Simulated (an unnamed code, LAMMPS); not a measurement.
**Hybrid functionals on amorphous Al2O3 (155 atoms)**

Aim: see how levels and forces of amorphous Al2O3 (155 atoms) change from semilocal to hybrid functionals, and at what cost.

Calculated with the unnamed code; Kohn-Sham DFT, PBE, PAW (set soft_2), plane waves.

**What experiment says.** The mean number of oxygen atoms around aluminium in anodized alumina glass was determined from the peak areas of a solid-state aluminium NMR spectrum (“Structure of alumina glass”, 2022, PMC8752723): number of O about Al 4.73.

This is a report of a sequence of runs, with most program output left out.

### 1. The starting structure

The cell holds 155 atoms: 62 Al and 93 O. Its edges and angles: a = 12.259 Å, b = 12.259 Å, c = 12.259 Å, α = 90.0°, β = 90.0°, γ = 90.0°. 155 atoms (62 Al, 93 O) placed at random at 2.85 g/cm³, melted at 5000 K for 10 ps at fixed volume with the Morse and Coulomb pair potential with partial charges (Pedone, Malavasi, Menziani, Cormack and Segre, J. Phys. Chem. B 110, 11780 (2006)). Quenched from 5000 K to 300 K at 20 K/ps and fixed volume, held 5 ps, then minimised at fixed cell.

Before any run, some limits are plain. The quench rate of 20 K/ps is many orders above laboratory rates, so the cell is likely richer in defects and strain than a real sample. The network of bonds at the start is that of the classical potential that made the cell, and needn't be the one that DFT or experiment would give. Sampling is at Γ alone, for a cell whose shortest periodic width is 12 Å.

### 2. Making the structure

A classical potential supplies the starting structure, since it reaches far longer times than DFT.

This step: classical MD, Morse and Coulomb pair potential with partial charges (Pedone, Malavasi, Menziani, Cormack and Segre, J. Phys. Chem. B 110, 11780 (2006)) (LAMMPS 22 Jul 2025 - Update 4).

File in.lmp:

```
# melt-quench of Al62O93
units metal
atom_style charge
boundary p p p
region box block 0 12.2588 0 12.2588 0 12.2588
create_box 2 box
mass 1 26.9815   # Al
mass 2 15.9990   # O
create_atoms 1 random 62 207889 NULL overlap 1.5 maxtry 2000
create_atoms 2 random 93 207896 NULL overlap 1.5 maxtry 2000
pair_style hybrid/overlay pedone 5.5 coul/long 8.0
pair_coeff * * coul/long
pair_coeff 1 2 pedone 0.361581 1.900442 2.164818 0.9   # Al-O
pair_coeff 2 2 pedone 0.042395 1.379316 3.618701 22   # O-O
set type 1 charge 1.8
set type 2 charge -1.2
kspace_style pppm 1.0e-4
neigh_modify delay 0 every 1 check yes
thermo_style custom step time temp pe press density
thermo_modify norm yes
timestep 0.002
thermo 100
min_style cg
minimize 1e-4 1e-4 200 2000
reset_timestep 0
velocity all create 5000 207890 mom yes dist gaussian
fix lim all nve/limit 0.05
fix lan all langevin 5000 5000 0.2 207891 zero yes
thermo 500
run 1000 post no
unfix lim
unfix lan
thermo 833
fix md all nvt temp 5000 5000 0.2
run 5000 post no
unfix md
thermo 11750
fix md all nvt temp 5000 300 0.2
run 117500 post no
unfix md
thermo 1250
fix md all nvt temp 300 300 0.2
run 2500 post no
unfix md
thermo 100
min_style cg
minimize 0 1e-3 2000 20000
write_dump all custom glass.dump id type xs ys zs modify sort id
```

Run with:

```
$ lmp -in in.lmp -log none -nocite
```

### 3. Plane-wave single point

The first run fixes the reference, at a cutoff of 420 eV.

File input.yaml:

```yaml
crystal:
  lattice:
    - [12.2588, 0.0, 0.0]
    - [0.0, 12.2588, 0.0]
    - [0.0, 0.0, 12.2588]
  atoms:
    - { symbol: Al, position: [0.46474, 0.58807, 0.91526] }
    - { symbol: Al, position: [0.10501, 0.7918, 0.02144] }
    - { symbol: Al, position: [0.26863, 0.75905, 0.23732] }
    - { symbol: Al, position: [0.92562, 0.05735, 0.66717] }
    - { symbol: Al, position: [0.29845, 0.63383, 0.50963] }
    - { symbol: Al, position: [0.17729, 0.03316, 0.66246] }
    - { symbol: Al, position: [0.6336, 0.38014, 0.71147] }
    - { symbol: Al, position: [0.70867, 0.62382, 0.9038] }
    - { symbol: Al, position: [0.61645, 0.64337, 0.70892] }
    - { symbol: Al, position: [0.4493, 0.00632, 0.45425] }
    - { symbol: Al, position: [0.83223, 0.27889, 0.00941] }
    - { symbol: Al, position: [0.62489, 0.15499, 0.57243] }
    - { symbol: Al, position: [0.81814, 0.45421, 0.17081] }
    - { symbol: Al, position: [0.17891, 0.23313, 0.00721] }
    - { symbol: Al, position: [0.01776, 0.86024, 0.79504] }
    - { symbol: Al, position: [0.9214, 0.71081, 0.19588] }
    - { symbol: Al, position: [0.47942, 0.24719, 0.37972] }
    - { symbol: Al, position: [0.68616, 0.25738, 0.19418] }
    - { symbol: Al, position: [0.1846, 0.31442, 0.25538] }
    - { symbol: Al, position: [0.08135, 0.1219, 0.41755] }
    - { symbol: Al, position: [0.31089, 0.4769, 0.715] }
    - { symbol: Al, position: [0.27088, 0.39209, 0.47602] }
    - { symbol: Al, position: [0.97617, 0.09267, 0.05693] }
    - { symbol: Al, position: [0.5012, 0.86999, 0.28605] }
    - { symbol: Al, position: [0.47508, 0.81458, 0.56547] }
    - { symbol: Al, position: [0.32818, 0.88524, 0.85261] }
    - { symbol: Al, position: [0.95504, 0.25636, 0.25524] }
    - { symbol: Al, position: [0.60303, 0.37292, 0.96822] }
    - { symbol: Al, position: [0.66398, 0.784, 0.11054] }
    - { symbol: Al, position: [0.79396, 0.80983, 0.76459] }
    - { symbol: Al, position: [0.22575, 0.7847, 0.65318] }
    - { symbol: Al, position: [0.55948, 0.53807, 0.14141] }
    [... 117 atom lines left out ...]
    - { symbol: O, position: [0.39492, 0.3156, 0.47628] }
    - { symbol: O, position: [0.57311, 0.74874, 0.63586] }
    - { symbol: O, position: [0.81922, 0.30449, 0.23213] }
    - { symbol: O, position: [0.44762, 0.48604, 0.20625] }
    - { symbol: O, position: [0.59891, 0.07622, 0.69414] }
    - { symbol: O, position: [0.97676, 0.18652, 0.68677] }
kpoints:
  mp_grid: { grid: [1, 1, 1] }
hamiltonian:
  xc: pbe
scf:
  occupations: { method: gaussian, width: 0.025 }
output:
  forces: true
  stress: true
  populations: true
  dos:
    method: { smearing: { sigma: 0.08 } }
    de: 0.1
    projected: { site_lists: { Al: [Al], O: [O] } }
  eigenvalues: true
  write_density: true
  write_potential: true
  volumetric_format: npy
```

Run with:

```
$ dft run input.yaml --threads 4 --pin off --max-ram 8192MiB --backend cpu --events-out ev --progress --plain --runs-dir out
```

Run time: 21 s. Hardware: 4 threads of Intel Xeon 6975P-C (Granite Rapids), shared host; peak memory 2.8 GiB; 78 s of CPU time.

The program notes that the exchange-correlation potential is rough where the density is thin.

The run gave:

```
free energy                                      : -86302.5527 eV
free energy per atom                             : -556.7907 eV/atom
SCF cycles                                       : 9
pressure                                         : 6.083 GPa
r.m.s. force component                           : 0.4307 eV/Å
longest force                                    : 1.737 eV/Å
Fermi energy                                     : 6.563 eV
gap (highest filled to lowest empty level) : 2.717 eV
spilling of the projection                       : 0.008513
```

The r.m.s. force component of 0.43 eV/Å and the pressure of 6.1 GPa set the scale for the differences below.

### 4. Functional HSE06

HSE06 mixes in a quarter of exact exchange at short range, which counters self-interaction, at a higher cost.

This step: Kohn-Sham DFT, HSE06, PAW (set soft_2), plane waves (unnamed code).

input.yaml: that of step 3 with these lines changed.

```diff
@@ -10,3 +10,3 @@
 hamiltonian:
-  xc: pbe
+  xc: hse06
 scf:
@@ -22,4 +22 @@
   eigenvalues: true
-  write_density: true
-  write_potential: true
-  volumetric_format: npy
```

Elapsed: 5.4 min, on 4 threads; peak memory 7.1 GiB.

The program notes that the exchange threshold is loose for the stress and the SCF threshold is loose for the stress.

Forces differ from the reference by 94 meV/Å r.m.s., 22 % of their size; the pressure by -5.2 GPa and the gap by +1.6 eV. It took 5.4 min and 16 cycles; the reference's time can't be set against it, since the two runs asked for unlike analyses.

The run gave:

- free energy: -86320.7201 eV
- free energy per atom: -556.9079 eV/atom
- SCF cycles: 16
- pressure: 0.9313 GPa
- r.m.s. force component: 0.409 eV/Å
- longest force: 1.694 eV/Å
- Fermi energy: 6.18 eV
- gap (highest filled to lowest empty level): 4.357 eV
- spilling of the projection: 0.008928

Length of the force by element and coordination:

| element | coordination | atoms | mean length of the force (eV/Å) | spread | least | most |
| --- | --- | --- | --- | --- | --- | --- |
| Al | all | 62 | 0.568 | 0.291 | 0.0748 | 1.45 |
| Al | 4 | 52 | 0.547 | 0.274 | 0.129 | 1.45 |
| Al | 5 | 10 | 0.674 | 0.348 | 0.0748 | 1.15 |
| O | all | 93 | 0.684 | 0.311 | 0.132 | 1.69 |
| O | 2 | 23 | 0.758 | 0.275 | 0.264 | 1.34 |
| O | 3 | 68 | 0.661 | 0.321 | 0.132 | 1.69 |
| O | 4 | 2 | 0.619 | 0.212 | 0.406 | 0.831 |

Löwdin charges by element and coordination (they lack the spilled electrons, 0.043 e an atom on average):

| element | coordination | atoms | mean charge (e) | spread | least | most |
| --- | --- | --- | --- | --- | --- | --- |
| Al | all | 62 | 1.43 | 0.027 | 1.35 | 1.49 |
| Al | 4 | 52 | 1.44 | 0.0208 | 1.38 | 1.49 |
| Al | 5 | 10 | 1.39 | 0.021 | 1.35 | 1.43 |
| O | all | 93 | -0.881 | 0.0201 | -0.930 | -0.830 |
| O | 2 | 23 | -0.908 | 0.0159 | -0.930 | -0.879 |
| O | 3 | 68 | -0.873 | 0.0106 | -0.893 | -0.830 |
| O | 4 | 2 | -0.844 | 0.0024 | -0.847 | -0.842 |

States in the cell by windows of 1 eV, zero at the Fermi level; the larger projections on atomic orbitals stand beside the total:

| from (eV) | to (eV) | total | O p | Al p | Al s |
| --- | --- | --- | --- | --- | --- |
| -14 | -11 | 0.0 | 0.0 | 0.0 | 0.0 |
| -11 | -10 | 28.8 | 21.9 | 1.8 | 4.4 |
| -10 | -9 | 54.1 | 41.8 | 4.7 | 6.2 |
| -9 | -8 | 66.7 | 53.3 | 8.4 | 3.2 |
| -8 | -7 | 82.7 | 69.8 | 8.9 | 2.1 |
| -7 | -6 | 95.3 | 85.0 | 7.2 | 1.1 |
| -6 | -5 | 92.1 | 85.7 | 3.9 | 0.5 |
| -5 | -4 | 88.5 | 83.8 | 2.6 | 0.2 |
| -4 | -3 | 40.9 | 38.9 | 1.2 | 0.1 |
| -3 | -2 | 8.9 | 8.5 | 0.3 | 0.0 |
| -2 | 2 | 0.0 | 0.0 | 0.0 | 0.0 |
| 2 | 3 | 2.0 | 0.0 | 0.1 | 1.2 |
| 3 | 4 | 8.3 | 0.9 | 3.0 | 2.1 |
| 4 | 5 | 16.1 | 2.0 | 7.0 | 3.1 |

The curve was stored every 0.10 eV, coarse against its broadening of 0.08 eV, so these counts are rough.

Between -25 and -14 eV lie 186 more states.

The levels nearest the highest filled one (over half full), pooled over k-points and spins:

| level less the highest filled one (eV) | occupation |
| --- | --- |
| -1.02 | 2 |
| -0.802 | 2 |
| -0.691 | 2 |
| -0.285 | 2 |
| -0.254 | 2 |
| 0 | 2 |
| 4.36 | 0 |
| 5.77 | 0 |
| 5.91 | 0 |
| 5.97 | 0 |
| 6.12 | 0 |
| 6.24 | 0 |

### 5. Functional r2SCAN (500 eV)

The meta-GGA r2SCAN uses the kinetic energy density as well as the density and its gradient. Besides, the cutoff goes from 420 to 500 eV.

This step: Kohn-Sham DFT, r2SCAN, PAW (set soft_2), plane waves (unnamed code).

input.yaml: that of step 4 with these lines changed.

```diff
@@ -10,3 +10,3 @@
 hamiltonian:
-  xc: hse06
+  xc: r2scan
 scf:
```

It took 39 s on 4 threads; peak memory 5.2 GiB.

Forces differ from the reference by 73 meV/Å r.m.s., 17 % of their size; the pressure by -4.9 GPa and the gap by +0.62 eV. It took 39 s and 9 cycles; the reference's time can't be set against it, since the two runs asked for unlike analyses.

### 6. Functional LDA

LDA has no gradient correction and tends to overbind.

This step: Kohn-Sham DFT, LDA, PAW (set soft_2), plane waves (unnamed code).

input.yaml: that of step 5 with these lines changed.

```diff
@@ -10,3 +10,3 @@
 hamiltonian:
-  xc: r2scan
+  xc: lda
 scf:
```

Wall time 19 s (4 threads); peak memory 2.6 GiB.

Forces differ from the reference by 111 meV/Å r.m.s., 26 % of their size; the pressure by -8.1 GPa and the gap by -0.11 eV.

### 7. Functional PBEsol

PBEsol restores the gradient expansion of exchange for slowly varying densities and usually gives shorter bonds in solids than PBE.

This step: Kohn-Sham DFT, PBEsol, PAW (set soft_2), plane waves (unnamed code).

input.yaml: that of step 6 with these lines changed.

```diff
@@ -10,3 +10,3 @@
 hamiltonian:
-  xc: lda
+  xc: pbesol
 scf:
```

Elapsed: 20 s, on 4 threads; peak memory 2.8 GiB; 75 s of CPU time.

Forces differ from the reference by 39 meV/Å r.m.s., 9.0 % of their size; the pressure by -3.4 GPa and the gap by -0.090 eV.

### 8. Changed: basis.ecutwfc = "200 eV"

Changed here: basis.ecutwfc = "200 eV".

This step: Kohn-Sham DFT, PBE, PAW (set soft_2), plane waves (unnamed code).

input.yaml, the sections that differ from step 7:

```yaml
hamiltonian:
  xc: pbe
output:
  forces: true
  stress: true
  populations: true
  dos:
    method: { smearing: { sigma: 0.1 } }
    de: 0.1
    projected: { site_lists: { Al: [Al], O: [O] } }
  eigenvalues: true
basis:
  ecutwfc: "200 eV"
# crystal, kpoints, scf: as in step 7
```

Elapsed: 8.7 s, on 4 threads; peak memory 1.2 GiB; 32 s of CPU time.

The program notes that the cutoff lies under the one recommended for these potentials.

Forces differ from the reference by 349 meV/Å r.m.s., 81 % of their size; the energy by +4197 meV/atom, the pressure by +10 GPa and the gap by -0.56 eV.

### 9. All settings compared

Differences are against the plane-wave reference (Kohn-Sham DFT, PBE, PAW (set soft_2), plane waves), whose r.m.s. force component is 0.431 eV/Å. Energies are set beside the reference only for runs with its functional, potentials and electron count. Times are for 4 threads of Intel Xeon 6975P-C (Granite Rapids), shared host. The reference's time includes grids, which some other runs skip.

| run | Δ force, r.m.s. (meV/Å) | share of r.m.s. force (%) | Δ energy (meV/atom) | Δ pressure (GPa) | Δ gap (eV) | cycles | time | host memory (GiB) |
| --- | --- | --- | --- | --- | --- | --- | --- | --- |
| reference | - | - | - | - | - | 9 | 21 s | 2.8 |
| functional HSE06 | 93.9 | 21.8 | - | -5.15 | 1.64 | 16 | 5.4 min | 7.1 |
| functional r2SCAN (500 eV) | 73.3 | 17.0 | - | -4.88 | 0.619 | 9 | 39 s | 5.2 |
| functional LDA | 111 | 25.7 | - | -8.13 | -0.113 | 10 | 19 s | 2.6 |
| functional PBEsol | 38.8 | 9.00 | - | -3.38 | -0.0896 | 10 | 20 s | 2.8 |
| basis.ecutwfc = "200 eV" | 349 | 81.1 | 4197 | 10.0 | -0.563 | 11 | 8.7 s | 1.2 |

### 10. The reference in detail

The comparisons rest on this run, so its electronic structure is set out here.

Neighbours are counted within 2.23 Å (O-Al).

Length of the force by element and coordination:

| element | coordination | atoms | mean length of the force (eV/Å) | spread | least | most |
| --- | --- | --- | --- | --- | --- | --- |
| Al | all | 62 | 0.529 | 0.273 | 0.106 | 1.24 |
| Al | 4 | 52 | 0.508 | 0.254 | 0.131 | 1.24 |
| Al | 5 | 10 | 0.638 | 0.335 | 0.106 | 1.16 |
| O | all | 93 | 0.757 | 0.344 | 0.159 | 1.74 |
| O | 2 | 23 | 0.946 | 0.350 | 0.345 | 1.74 |
| O | 3 | 68 | 0.697 | 0.320 | 0.159 | 1.67 |
| O | 4 | 2 | 0.600 | 0.245 | 0.354 | 0.845 |

Löwdin charges by element and coordination (they lack the spilled electrons, 0.041 e an atom on average):

| element | coordination | atoms | mean charge (e) | spread | least | most |
| --- | --- | --- | --- | --- | --- | --- |
| Al | all | 62 | 1.38 | 0.0266 | 1.30 | 1.44 |
| Al | 4 | 52 | 1.38 | 0.0204 | 1.33 | 1.44 |
| Al | 5 | 10 | 1.34 | 0.0211 | 1.30 | 1.37 |
| O | all | 93 | -0.850 | 0.0185 | -0.894 | -0.796 |
| O | 2 | 23 | -0.873 | 0.0154 | -0.894 | -0.844 |
| O | 3 | 68 | -0.843 | 0.0112 | -0.863 | -0.796 |
| O | 4 | 2 | -0.816 | 0.002 | -0.818 | -0.814 |

States in the cell by windows of 1 eV, zero at the Fermi level; the larger projections on atomic orbitals stand beside the total:

| from (eV) | to (eV) | total | O p | Al p | Al s |
| --- | --- | --- | --- | --- | --- |
| -14 | -10 | 0.0 | 0.0 | 0.0 | 0.0 |
| -10 | -9 | 14.9 | 11.1 | 0.9 | 2.5 |
| -9 | -8 | 58.8 | 44.7 | 4.7 | 7.9 |
| -8 | -7 | 65.4 | 51.4 | 8.3 | 3.8 |
| -7 | -6 | 86.9 | 72.3 | 10.0 | 2.4 |
| -6 | -5 | 99.0 | 87.6 | 8.1 | 1.2 |
| -5 | -4 | 96.6 | 89.5 | 4.5 | 0.5 |
| -4 | -3 | 89.8 | 84.9 | 2.8 | 0.2 |
| -3 | -2 | 40.1 | 38.1 | 1.2 | 0.1 |
| -2 | -1 | 6.5 | 6.2 | 0.2 | 0.0 |
| -1 | 1 | 0.0 | 0.0 | 0.0 | 0.0 |
| 1 | 2 | 2.0 | 0.0 | 0.1 | 1.2 |
| 2 | 3 | 6.0 | 0.8 | 2.0 | 1.6 |
| 3 | 4 | 15.8 | 2.2 | 6.2 | 3.4 |
| 4 | 5 | 37.2 | 5.0 | 17.9 | 5.9 |

The curve was stored every 0.10 eV, coarse against its broadening of 0.08 eV, so these counts are rough.

Between -22 and -14 eV lie 186 more states.

The levels nearest the highest filled one (over half full), pooled over k-points and spins:

| level less the highest filled one (eV) | occupation |
| --- | --- |
| -0.974 | 2 |
| -0.799 | 2 |
| -0.683 | 2 |
| -0.268 | 2 |
| -0.254 | 2 |
| 0 | 2 |
| 2.72 | 0 |
| 4.09 | 0 |
| 4.23 | 0 |
| 4.28 | 0 |
| 4.42 | 0 |
| 4.57 | 0 |

Electrostatic potential energy in the ab plane at fractional z = 0.007, with atoms of Al and O within 0.2 Å of it. With pseudopotentials it is smooth inside the atoms' cores, unlike the true potential.

Ten even steps from '0' (-30 eV) to '9' (10 eV), each cell a mean:
```
99999999876678999999999988657999999
99999999985116999999999998203899999
99888899993003899953489999645656789
87555579998557777600049999875564589
85466468999987545742378889864675578
76455468999987555789999884245555766
88765668999962268899999950006888987
99997214899940059999999973258999999
99998535788986688899999888899999999
99999864468999988889999888999999999
99999764567899988755799999999999999
66788877741159999400289999999999987
55468999920029999610388999999999864
76468999984357899986556799999998755
55579999986554579985454689998886775
87668999985565466676454567876567888
98557666786555640027767523655655799
99975565578878861038999877746754789
99974576479999987567899999865556899
89986555689999975445789999986458888
67898853589999875444789887884127765
46899710058889876657888754577678644
57899852266678988889998545458998755
88999998765568999999998755578999887
```
Columns run along a (12.3 Å; values clipped at the 3rd and 97th percentile), rows up along b (12.3 Å). Atoms in or near the plane, at fractional coordinates: Al at (0.11, 0.79), Al at (0.83, 0.28), Al at (0.18, 0.23), Al at (0.86, 0.82), Al at (0.02, 0.44), O at (0.55, 0.85), O at (0.48, 0.29), O at (0.33, 0.90), O at (0.31, 0.48), O at (0.54, 0.50), O at (0.75, 0.72).

[end of part 1 of 2]

[Logs are printed without paths, hosts, clocks, repeated set-up lines and the standing remarks that a program may print on its own settings, such as how far it seeks lower states.]

[Hosts, paths, dates, database ids (printed as entryN), source tags and the programs' standing remarks are cut or masked in the printed files.]
